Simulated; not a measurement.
# Charge state 0 of Li_Mg in Li6MgBr8 (Fm-3m)

Aim: the structure, spin and electronic states of Li_Mg in Li6MgBr8 (Fm-3m) with charge 0. The model is a cell of 60 host atoms with 1 Mg taken out and 1 Li put in.

Calculated with an electronic-structure code; plane-wave PAW DFT, PBEsol; relaxation and single points of a defect supercell.

## (1) The starting structure

The cell holds 60 atoms: 25 Li, 3 Mg and 32 Br. Cell: a = 10.847 Å, b = 10.847 Å, c = 10.847 Å, α = 90.0°, β = 90.0°, γ = 90.0°. It derives from Li6MgBr8 (space group Fm-3m). Nearest the centre at fractional (0.500, 0.000, 0.500): Li27 at 0.00 Å, Br47 at 2.66 Å, Br55 at 2.66 Å, Br41 at 2.66 Å, Br39 at 2.66 Å, Br51 at 2.66 Å, Br60 at 2.66 Å, Li3 at 3.84 Å.

The host's dielectric constants go in as inputs: 3.52 for the electrons alone, 11.03 with the ions, from a response run on this crystal (DFPT, PBEsol) at that run's own cell.

The cell's shortest repeat is 10.8 Å.

Spin is on, and the cell's moment is fixed at 1 μB.

## (2) Relaxing the atoms, PBEsol

Each atom starts 0.05 Å or so off its site in a random direction: a symmetric start keeps its symmetry, and would miss off-centre moves and Jahn–Teller distortions. Forces are taken at one point at (¼, ¼, ¼). The electron count is odd, so at least one spin is unpaired; this run locks the moment at 1 μB.

File q0_M1.relax/input.yaml:

```yaml
crystal:
  lattice:
    - [10.84714592, 0.0, 0.0]
    - [0.0, 10.84714592, 0.0]
    - [0.0, 0.0, 10.84714592]
  atoms:
    - { symbol: Li, position: [0.25, 0.0, 0.25] }
    - { symbol: Li, position: [0.25, 0.5, 0.75] }
    - { symbol: Li, position: [0.75, 0.0, 0.75] }
    - { symbol: Li, position: [0.75, 0.5, 0.25] }
    - { symbol: Li, position: [0.0, 0.25, 0.25] }
    - { symbol: Li, position: [0.0, 0.75, 0.75] }
    - { symbol: Li, position: [0.5, 0.25, 0.75] }
    - { symbol: Li, position: [0.5, 0.75, 0.25] }
    - { symbol: Li, position: [0.0, 0.25, 0.75] }
    - { symbol: Li, position: [0.0, 0.75, 0.25] }
    - { symbol: Li, position: [0.5, 0.25, 0.25] }
    - { symbol: Li, position: [0.5, 0.75, 0.75] }
    - { symbol: Li, position: [0.25, 0.0, 0.75] }
    - { symbol: Li, position: [0.25, 0.5, 0.25] }
    - { symbol: Li, position: [0.75, 0.0, 0.25] }
    - { symbol: Li, position: [0.75, 0.5, 0.75] }
    - { symbol: Li, position: [0.25, 0.25, 0.0] }
    - { symbol: Li, position: [0.25, 0.75, 0.5] }
    - { symbol: Li, position: [0.75, 0.25, 0.5] }
    - { symbol: Li, position: [0.75, 0.75, 0.0] }
    - { symbol: Li, position: [0.25, 0.25, 0.5] }
    - { symbol: Li, position: [0.25, 0.75, 0.0] }
    - { symbol: Li, position: [0.75, 0.25, 0.0] }
    - { symbol: Li, position: [0.75, 0.75, 0.5] }
    - { symbol: Mg, position: [0.0, 0.0, 0.0] }
    - { symbol: Mg, position: [0.0, 0.5, 0.5] }
    - { symbol: Li, position: [0.5, 0.0, 0.5] }
    - { symbol: Mg, position: [0.5, 0.5, 0.0] }
    - { symbol: Br, position: [0.25, 0.25, 0.25] }
    - { symbol: Br, position: [0.25, 0.75, 0.75] }
    - { symbol: Br, position: [0.75, 0.25, 0.75] }
    - { symbol: Br, position: [0.75, 0.75, 0.25] }
    - { symbol: Br, position: [0.25, 0.25, 0.75] }
    - { symbol: Br, position: [0.25, 0.75, 0.25] }
    - { symbol: Br, position: [0.75, 0.25, 0.25] }
    - { symbol: Br, position: [0.75, 0.75, 0.75] }
    - { symbol: Br, position: [0.0, 0.24494824, 0.0] }
    - { symbol: Br, position: [0.0, 0.74494824, 0.5] }
    - { symbol: Br, position: [0.5, 0.24494824, 0.5] }
    - { symbol: Br, position: [0.5, 0.74494824, 0.0] }
    - { symbol: Br, position: [0.25505176, 0.0, 0.5] }
    - { symbol: Br, position: [0.25505176, 0.5, 0.0] }
    - { symbol: Br, position: [0.75505176, 0.0, 0.0] }
    - { symbol: Br, position: [0.75505176, 0.5, 0.5] }
    - { symbol: Br, position: [0.24494824, 0.0, 0.0] }
    - { symbol: Br, position: [0.24494824, 0.5, 0.5] }
    - { symbol: Br, position: [0.74494824, 0.0, 0.5] }
    - { symbol: Br, position: [0.74494824, 0.5, 0.0] }
    - { symbol: Br, position: [0.0, 0.0, 0.75505176] }
    - { symbol: Br, position: [0.0, 0.5, 0.25505176] }
    - { symbol: Br, position: [0.5, 0.0, 0.25505176] }
    - { symbol: Br, position: [0.5, 0.5, 0.75505176] }
    - { symbol: Br, position: [0.0, 0.0, 0.24494824] }
    - { symbol: Br, position: [0.0, 0.5, 0.74494824] }
    - { symbol: Br, position: [0.5, 0.0, 0.74494824] }
    - { symbol: Br, position: [0.5, 0.5, 0.24494824] }
    - { symbol: Br, position: [0.0, 0.25505176, 0.5] }
    - { symbol: Br, position: [0.0, 0.75505176, 0.0] }
    - { symbol: Br, position: [0.5, 0.25505176, 0.0] }
    - { symbol: Br, position: [0.5, 0.75505176, 0.5] }
  host:
    repeats: [1, 1, 1]
    atoms:
      - { symbol: Li, position: [0.25, 0.0, 0.25] }
      - { symbol: Li, position: [0.25, 0.5, 0.75] }
      # ... 58 more atoms of the perfect host
basis:
  ecutwfc: 420
  xc_grid: 2
hamiltonian:
  xc: pbesol
kpoints:
  mp_grid: { grid: [1, 1, 1], shift: [0.25, 0.25, 0.25] }
magnetization:
  spin_polarized: true
  initial_magnetization: 1
  spin_locking: { lock_magnetization: hard }
scf:
  occupations: { method: fixed }
  max_iter: 100
output:
  forces: true
  charged_corrections:
    epsilon: 3.52
    static_epsilon: 11.03
    defect_position: [0.5, 0.0, 0.5]
relax:
  f_tol: 0.02
  max_steps: 80
  random_displacement: { amplitude: 0.05, seed: 4836 }
checkpoint:
  write: "../q0_M1.relax.run"
  compress: false
  write_wavefunctions: true
  write_every: 100000
```

Started as:

```
$ dft run input.yaml --threads 4 --pin off --max-ram 7536MiB --backend cpu --events-out ev --progress --plain --runs-dir out
```

Numbers of over 12 decimals in the logs are rounded to 6 here.

Output:

```text
[... repeated set-up lines and file paths are left out, and long positions are rounded to six places ...]
Engine: dft, aarch64-unknown-linux-gnu
Pseudopotentials: kind: paw
Pseudopotential: Li, paw, valence charge 3, recommended cutoff 420 eV (normal), Li.paw
Pseudopotential: Mg, paw, valence charge 10, recommended cutoff 420 eV (normal), Mg.paw
Pseudopotential: Br, paw, valence charge 7, recommended cutoff 420 eV (normal), Br.paw
Functional definition: PBEsol
  exchange = pbesol_x
  correlation = pbesol_c
Crystal: 60 atoms, lattice volume = 1276.281 Å³
Basis set: ecut = 420 eV, 24885 PW (Γ), exchange–correlation on 150×150×150 points (8 copies of the dense FFT grid, shifted against one another)
Bands: 225, of which v1, the nominal top of the filled ones, is band 165 counted from 1 (164 counted from 0)
Symmetry: 1 space group operations
k-points: 1
Non-local potential: Li, projectors of the file, l = 0: 3, l = 1: 2, l = 2: 1
Non-local potential: Mg, projectors of the file, l = 0: 3, l = 1: 2, l = 2: 1
Non-local potential: Br, projectors of the file, l = 0: 2, l = 1: 2, l = 2: 2
PAW form: soft (Blöchl's): semilocal exchange-correlation on the pseudo side does not see the compensation charge
PAW frozen core: Mg, regenerated for the run's functional, and the local potential with it (the file was generated under x = pbe(κ = 0.804, μ = 0.219515), c = pbe(β = 0.066725))
PAW frozen core: Br, regenerated for the run's functional, and the local potential with it (the file was generated under x = pbe(κ = 0.804, μ = 0.219515), c = pbe(β = 0.066725))
PAW one-centre angular grid: Li, 110 points (default); XC on 64 Gauss nodes
PAW one-centre angular grid: Mg, 110 points (default); XC on 64 Gauss nodes
PAW one-centre angular grid: Br, 110 points (default); XC on 64 Gauss nodes
Initial density: superposition of atomic densities (chi_scale 0.1, normalization cell, long waves kept (reshape's long-wave potential 0.23 eV rms))
Starting moments: Σ|m| = 1 μB on 60 of 60 sites
Initial wavefunctions: pseudopotential atomic-orbital guess
Functional: x = pbesol(κ = 0.804, μ = 0.123457), c = pbesol(β = 0.046)
SCF iter   1: F=—  HF=-98475.043246 eV  |F-HF|=—  |Δ(HF+E_count)|=         —  Δρ=1.78e-2 (↑1.55e-2 ↓1.78e-2)  dr2=2.04e1  dr2_m=7.88e-2  M=1.000 μB ∫|m|=1.021 μB  β_m=0.30  ethr=3.10e-3  ⟨swp⟩=6.0  Hψ=1350  notcnv=0  defer=112
preconditioner: auto → Resta (q_TF=auto, 2.177 Å⁻¹)  ε∞=3.0  [insulator: Δε(μ)=0.027 eV  Ē_g=11.727 eV  n_scr=250 (ndim 8)  ℏωp=16.6 eV  f_vac=0.002  ε∞_Penn≈3.0]
spin=Collinear: Resta preconditioning applied to the charge; magnetization (m = ρ↑ − ρ↓) channel mixes plain (no charge-response kernel on spin).
[...]
Starting moments: Σ|m| = 1 μB on 60 of 60 sites; this step starts from the density that it was given
[...]
SCF 2 converged in 19 iterations: F = -98468.403806 eV  dr2 = 9.12e-8
relax step   2: F+E_penalty+E_count = -98468.40380559 eV  Δ(F+E_penalty+E_count) = +4.898e-2 eV  max|allowed force component| = 2.945e-1 eV/Å  Δτ_max = 0.1817 Å  (19 SCF iters, dr2 threshold 8.28e-6 eV, rejected (line search))
[...]
Step failed. What follows is not a result of the run: it is the report of the last solve that finished, which converged after 19 SCF iterations.
Magnetization: 1.0000 μB (165.0000 up, 164.0000 down)
Absolute magnetization: 1.0486 μB (∫|ρ↑−ρ↓|, with the PAW one-centre terms)
Spin contamination: 0.0002 ħ² per cell (⟨S²⟩ above its minimum at these occupations)
Per-site moments (μB) at R_I (Å): [(0.000346286, 1.093119), (4.5767600967485646e-5, 1.105875), (0.000594774, 1.089980), [... 57 left out ...]
Free energy (F): -98468.403806 eV
Harris-Foulkes:  -98468.403806 eV  (|F-HF|=5.42e-8)
Internal energy: -98468.403806 eV  (E = F + TS)
E sigma→0 (E₀):  -98468.403806 eV
Fermi energy:    2.330431 (↑ 2.300379, ↓ 2.330431) eV
--- Per-component energies (eV) ---
  E_band       = -3716.815643
  E_kinetic    = 5059.883710
  E_local      = -15303.476612  (includes V_loc(G=0)·N_el)
  E_nonlocal   = 1720.142346
  E_hartree    = 4680.795978
  E_xc         = -8741.246060
  E_vxc        = -3805.777955  (∫ρ·V_xc dr)
  E_paw        = -71825.783579  (= ΣΔE_a)
  E_vpaw       = -749.179816  (= ΣTr[D̂ρ^β])
  E_aug_tail   = 0.000355  (compensation charges beyond the density's cutoff)
  E_ewald      = -14061.849181
  E_core_change = 3.129237  (= ΣΔE_core)
  E_smearing   = -0.000000  (= −TS)
  E_closure    = 0.000000  (closes the sum)
  Σ components = -98468.403806   (vs F -98468.403806, Δ=0.00e0)
--- Forces (eV/Å), atoms counted from 1 ---
  atom   1  Li     0.02207856     0.01711033    -0.00549383
  atom   2  Li     0.00439923     0.01470647    -0.04648137
  [... 16 atoms left out ...]
  atom  19  Li    -0.05906726    -0.02463187    -0.00293639
  [... 4 atoms left out ...]
  atom  24  Li     0.00125966     0.03540102    -0.04082417
  [... 2 atoms left out ...]
  atom  27  Li     0.01126257     0.02088634    -0.01328113
  [... 11 atoms left out ...]
  atom  39  Br    -0.02886401    -0.16812269    -0.01346575
  [... 1 atom left out ...]
  atom  41  Br     0.00552570     0.10190769     0.08634052
  [... 5 atoms left out ...]
  atom  47  Br    -0.18191320     0.01119777    -0.12085685
  [... 3 atoms left out ...]
  atom  51  Br     0.15474162     0.14171484     0.05608788
  [... 3 atoms left out ...]
  atom  55  Br     0.02009293     0.02890906    -0.09292268
  [... 4 atoms left out ...]
  atom  60  Br     0.20558363    -0.03701297     0.07772135
  max |Σ_I F_I| component: 3.50e-5 eV/Å
--- Band table (eV) ---
  k-point 0 ↑: bands = ["-71.5126", "-71.4997", "-71.4980", "-41.4871", [... 217 left out ...] "11.4909", "11.5101", "11.5480", "11.6189"]
  k-point 0 ↓: bands = ["-71.5127", "-71.4996", "-71.4979", "-41.4872", [... 217 left out ...] "11.4970", "11.5171", "11.5531", "11.6264"]
End of that report.
Error: did not converge after 100 iterations: dr2 = 1.10e-3 (threshold 1.00e-7), under the density mixer `msr1`, which `scf.mixing.algorithm: auto` chose by the deck's other keys (type `scf.mixing.algorithm: msr1` to keep it); [...]
```

The job ended after 5.6 min (4 threads of Arm Neoverse V1, shared host; peak memory 2.6 GiB).

No converged result was reached; the numbers in the log don't describe the system.

The program's message: “Error: did not converge after 100 iterations: dr2 = 1.10e-3 (threshold 1.00e-7), under the density mixer `msr1`, which `scf.mixing.algorithm: auto` chose by the deck's other keys (type `scf.mixing.alg …”

## (3) Relaxation

Each atom starts 0.05 Å or so off its site in a random direction: a symmetric start keeps its symmetry, and would miss off-centre moves and Jahn–Teller distortions. Forces are taken at one point at (¼, ¼, ¼). The electron count is odd, so at least one spin is unpaired; this run locks the moment at 1 μB.

Run again with a Fermi–Dirac width of 0.01 eV in place of fixed occupations.

q0_M1.relax_smeared/input.yaml, as its differences from q0_M1.relax/input.yaml of step 2:

```diff
@@ -84,3 +84,3 @@
 scf:
-  occupations: { method: fixed }
+  occupations: { method: fermi_dirac, width: 0.01 }
   max_iter: 100
@@ -97,3 +97,3 @@
 checkpoint:
-  write: "../q0_M1.relax.run"
+  write: "../q0_M1.relax_smeared.run"
   compress: false
```

Output:

```text
[...]
Crystal: 60 atoms, lattice volume = 1276.281 Å³
Basis set: ecut = 420 eV, 24885 PW (Γ), exchange–correlation on 150×150×150 points (8 copies of the dense FFT grid, shifted against one another)
Bands: 225, of which v1, the nominal top of the filled ones, is band 165 counted from 1 (164 counted from 0)
Symmetry: 1 space group operations
k-points: 1
[...]
Starting moments: Σ|m| = 1 μB on 60 of 60 sites
[...]
SCF iter   1: F=—  HF=-98475.052388 eV  |F-HF|=—  |Δ(HF+E_count)|=         —  Δρ=1.76e-2 (↑1.55e-2 ↓1.76e-2)  dr2=2.03e1  dr2_m=6.32e-2  M=1.000 μB ∫|m|=1.018 μB  β_m=0.30  ethr=3.10e-3  ⟨swp⟩=8.0  Hψ=2230  notcnv=0  defer=52
[...]
SCF iter  19: F=-98468.469608 eV  HF=-98468.469608 eV  |F-HF|=1.10e-8  |Δ(HF+E_count)|=   3.93e-7  Δρ=2.75e-6 (↑9.47e-7 ↓2.75e-6)  dr2=2.71e-7  dr2_m=2.19e-8  M=1.000 μB ∫|m|=1.036 μB  ethr=4.96e-10  ⟨swp⟩=2.0  Hψ=759  notcnv=0
SCF 1 converged in 19 iterations: F = -98468.469608 eV  dr2 = 2.71e-7
[...]
relax step   1: F+E_penalty+E_count = -98468.46960786 eV  Δ(F+E_penalty+E_count) = +0.000e0 eV  max|allowed force component| = 3.728e-1 eV/Å  Δτ_max = 0.0000 Å  (19 SCF iters, dr2 threshold 1.00e-5 eV, accepted)
[... the SCF cycles and remarks between the steps are left out from here to the last step ...]
relax step   2: F+E_penalty+E_count = -98468.42233831 eV  Δ(F+E_penalty+E_count) = +4.727e-2 eV  max|allowed force component| = 3.012e-1 eV/Å  Δτ_max = 0.1779 Å  (12 SCF iters, dr2 threshold 8.69e-6 eV, rejected (line search))
relax step   3: F+E_penalty+E_count = -98468.67289109 eV  Δ(F+E_penalty+E_count) = -2.033e-1 eV  max|allowed force component| = 5.556e-2 eV/Å  Δτ_max = 0.0890 Å  (16 SCF iters, accepted)
SCF iter   1: F=—  HF=-98468.688177 eV  |F-HF|=—  |Δ(HF+E_count)|=         —  Δρ=1.15e-3 (↑5.25e-4 ↓1.15e-3)  dr2=5.26e-2  dr2_m=2.80e-3  M=1.000 μB ∫|m|=1.038 μB  β_m=0.30  ethr=3.68e-5  ⟨swp⟩=7.0  Hψ=1386  notcnv=0  defer=104
[...]
SCF iter  10: F=-98468.680990 eV  HF=-98468.680990 eV  |F-HF|=3.98e-8  |Δ(HF+E_count)|=   1.62e-7  Δρ=1.57e-6 (↑6.59e-7 ↓1.57e-6)  dr2=8.92e-8  dr2_m=5.50e-9  M=1.000 μB ∫|m|=1.035 μB  ethr=3.04e-11  ⟨swp⟩=3.5  Hψ=1184  notcnv=0
SCF 4 converged in 10 iterations: F = -98468.680990 eV  dr2 = 8.92e-8
relax step   4: F+E_penalty+E_count = -98468.68099010 eV  Δ(F+E_penalty+E_count) = -8.099e-3 eV  max|allowed force component| = 6.088e-3 eV/Å  Δτ_max = 0.0315 Å  (10 SCF iters, accepted)
NSCF: frozen V_eff on 1 k-points
the band table was solved once a step of the walk had ended and its energy, with any forces and stress, was formed, with the checks that follow a solve (2310 applications of the Hamiltonian). They found nothing against the state; [...]
SCF converged after 10 iterations
Stability checked in part: among states of this total moment the steps that led to this state did not find it unstable. No probe was made; neither looks for a lower state of another moment (fixed_total_moment; see scf.lower_state_search)
Magnetization: 1.0000 μB (165.0000 up, 164.0000 down)
Absolute magnetization: 1.0282 μB (∫|ρ↑−ρ↓|, with the PAW one-centre terms)
[...]
Per-site moments (μB) at R_I (Å): [(0.000240283, 1.097688), (7.443882884662879e-5, 1.114151), (0.000227753, 1.096095), [... 57 left out ...]
Free energy (F): -98468.680990 eV
[...]
Internal energy: -98468.662001 eV  (E = F + TS)
E sigma→0 (E₀):  -98468.671496 eV
Entropy (-TS):   -0.018989 eV (-0.316 meV/atom)
Fermi energy:    2.308214 (↑ 4.956551, ↓ 2.308214) eV
[...]
--- Forces (eV/Å), atoms counted from 1 ---
  atom   1  Li     0.00425433    -0.00116768     0.00322574
  atom   2  Li    -0.00109685    -0.00102569     0.00117761
  [... 16 atoms left out ...]
  atom  19  Li    -0.00418326     0.00001452    -0.00486502
  [... 4 atoms left out ...]
  atom  24  Li    -0.00205102     0.00042291    -0.00202737
  [... 2 atoms left out ...]
  atom  27  Li    -0.00170013     0.00415677    -0.00023561
  [... 11 atoms left out ...]
  atom  39  Br    -0.00060870     0.00430427    -0.00382006
  [... 1 atom left out ...]
  atom  41  Br    -0.00385422    -0.00071585     0.00172245
  [... 5 atoms left out ...]
  atom  47  Br     0.00322833    -0.00080275    -0.00399226
  [... 3 atoms left out ...]
  atom  51  Br     0.00081094    -0.00149868    -0.00133092
  [... 3 atoms left out ...]
  atom  55  Br    -0.00277348    -0.00245609     0.00170989
  [... 4 atoms left out ...]
  atom  60  Br     0.00487965    -0.00480238     0.00151397
  max |Σ_I F_I| component: 6.99e-5 eV/Å
--- Band table (eV) ---
[...]
--- Relaxed structure (4 steps of the walk, 3 accepted, 0 SCFs on fresh bases) ---
  F+E_penalty+E_count = -98468.68099010 eV   max|allowed force component| = 6.088e-3 eV/Å
  atoms:
    - { symbol: Li, position: [0.253867, -0.000553, 0.253393] }
    - { symbol: Li, position: [0.251482, 0.499802, 0.748736] }
    [... 16 atoms left out ...]
    - { symbol: Li, position: [0.746526, 0.245203, 0.500732] }
    [... 4 atoms left out ...]
    - { symbol: Li, position: [0.745259, 0.754620, 0.500090] }
    [... 2 atoms left out ...]
    - { symbol: Li, position: [0.500908, -0.001257, 0.499397] }
    [... 11 atoms left out ...]
    - { symbol: Br, position: [0.501055, 0.246862, 0.500685] }
    [... 1 atom left out ...]
    - { symbol: Br, position: [0.252713, -0.001031, 0.498714] }
    [... 5 atoms left out ...]
    - { symbol: Br, position: [0.748170, 0.000187, 0.500814] }
    [... 3 atoms left out ...]
    - { symbol: Br, position: [0.499214, -0.000978, 0.251838] }
    [... 3 atoms left out ...]
    - { symbol: Br, position: [0.501383, 0.000535, 0.747563] }
    [... 4 atoms left out ...]
    - { symbol: Br, position: [0.499340, 0.752019, 0.499135] }
```

Wall time 2.8 min (4 threads); peak memory 3 GiB.

Step by step:

```tsv
step	energy less that of the first step (eV)	largest force component (eV/Å)
1	0.0000	0.3728
2	0.0473	0.3012
3	-0.2033	0.0556
4	-0.2114	0.0061
```

Relaxation step 2 was tried and not accepted.

The atoms that moved most (Å, from the sites as typed, ahead of the random displacement, the mean shift of all atoms taken out):

```tsv
atom	dx	dy	dz	length
Li13	0.059	0.000	-0.057	0.083
Li15	-0.058	-0.001	0.058	0.082
Li12	0.005	0.052	-0.058	0.078
Li11	-0.004	-0.061	0.048	0.078
Li21	0.055	-0.054	-0.002	0.077
Li24	-0.055	0.054	0.003	0.077
Li8	-0.009	0.046	0.048	0.067
Li19	-0.041	-0.048	0.010	0.064
```

The largest force component ends at 0.0061 eV/Å, within the tolerance of 0.02 eV/Å. The energy fell by 0.21 eV, counted from the randomly displaced start.

Neighbours of Li27 at the end:

```tsv
atom	distance (Å)
Br60	2.676
Br47	2.682
Br51	2.685
Br39	2.691
Br55	2.692
Br41	2.692
Li15	3.746
Li24	3.747
Li12	3.753
Li8	3.759
Li13	3.760
Li11	3.762
Li21	3.770
Li19	3.774
Li18	3.775
Li3	3.775
```

(Part 1 of 2 ends here.)

[Logs are printed without paths, hosts, clocks, repeated set-up lines and the standing remarks that a program may print on its own settings, such as how far it seeks lower states.]

[Hosts, paths, dates, database ids (printed as entryN), source tags and the programs' standing remarks are cut or masked in the printed files.]

[A defect's name tells the site on which it was built; relaxed atoms can leave that site.]

[For some hosts the program warned that the k-mesh of the response run may be too coarse for force constants and the static dielectric constant; such warnings are not shown here.]
